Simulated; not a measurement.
System: CrSe2, space group P-3m1.

It takes space group P-3m1 (No. 164, trigonal). Conventional cell: a = 3.528 Å, b = 3.528 Å, c = 5.773 Å, α = 90.00°, β = 90.00°, γ = 120.00°. Cr has 6 Se at 2.49 Å nearest. Nearest to Se lie 3 Cr at 2.49 Å. Farther neighbours and most contacts between anions are not listed.

```
Cr Se
1.0
     3.52807    0.00000    0.00000
    -3.52807    6.11079    0.00000
    -1.76403    3.05539    5.77303
Cr Se
2 4
Direct
  0.00000 0.00000 0.00000
  0.00000 0.50000 0.00000
  0.66667 0.79024 0.75285
  0.66667 0.29024 0.75285
  0.33333 0.20976 0.24715
  0.33333 0.70976 0.24715
```

Level of theory: PBEsol with U = 3.5 eV on Cr d; plane-wave spin-polarised DFT, collinear, default PAW files, self-consistent single point. Settings: cutoff 420 eV, 8×4×8 k-mesh, Fermi-Dirac occupations, smearing width 0.02 eV, search for lower states off, initial order antiferro q=(0,1/2,1/2) +-, supercell matrix ([1, 0, 0], [0, 2, 0], [0, 1, 1]), start orbitals matrices of the lowest run so far, starting moments 3 -3 0 0 0 0 μB. Functional: PBEsol with U = 3.5 eV on Cr d. The cell is a computed entry of a database, at its computed volume; whether it is the phase that this substance takes at low temperature was not checked, so the results belong to this structure alone. The program's own search for lower states was off in the run that this rests on. This state has no gap, for one spin at least.

Predict the site moment.

Opposed moments of equal size cancel, so the cell has no net moment. Symmetry leaves 2 kinds of site among the 6 atoms, and equivalent atoms carry values of equal size. Of the site moment by atom, the largest in size is 2.90 μB, on Cr1.

Site moment by atom:

| atom | site moment (μB) |
| --- | --- |
| Cr1 | 2.90 |
| Cr2 | -2.90 |
| Se3 | 0.04 |
| Se4 | -0.04 |
| Se5 | 0.04 |
| Se6 | -0.04 |

Cost of the run (SCF, PBEsol+U, spin-polarised, CrSe2, 6 atoms, k-mesh 8×4×8, cutoff 420 eV): 18 s of wall time on 2 threads of Arm Neoverse V2, shared host.

[Logs and program files are shortened in this print: banners, set-up blocks, solver, clock and traceback lines can be left out without a mark of their own.]

[Logs are printed without paths, hosts, clocks, repeated set-up lines and the standing remarks that a program may print on its own settings, such as how far it seeks lower states.]

[Hosts, paths, dates, database ids (printed as entryN), source tags and the programs' standing remarks are cut or masked in the printed files.]

[Where a cell is said to come from a database of computed structures, the database is the Materials Project.]
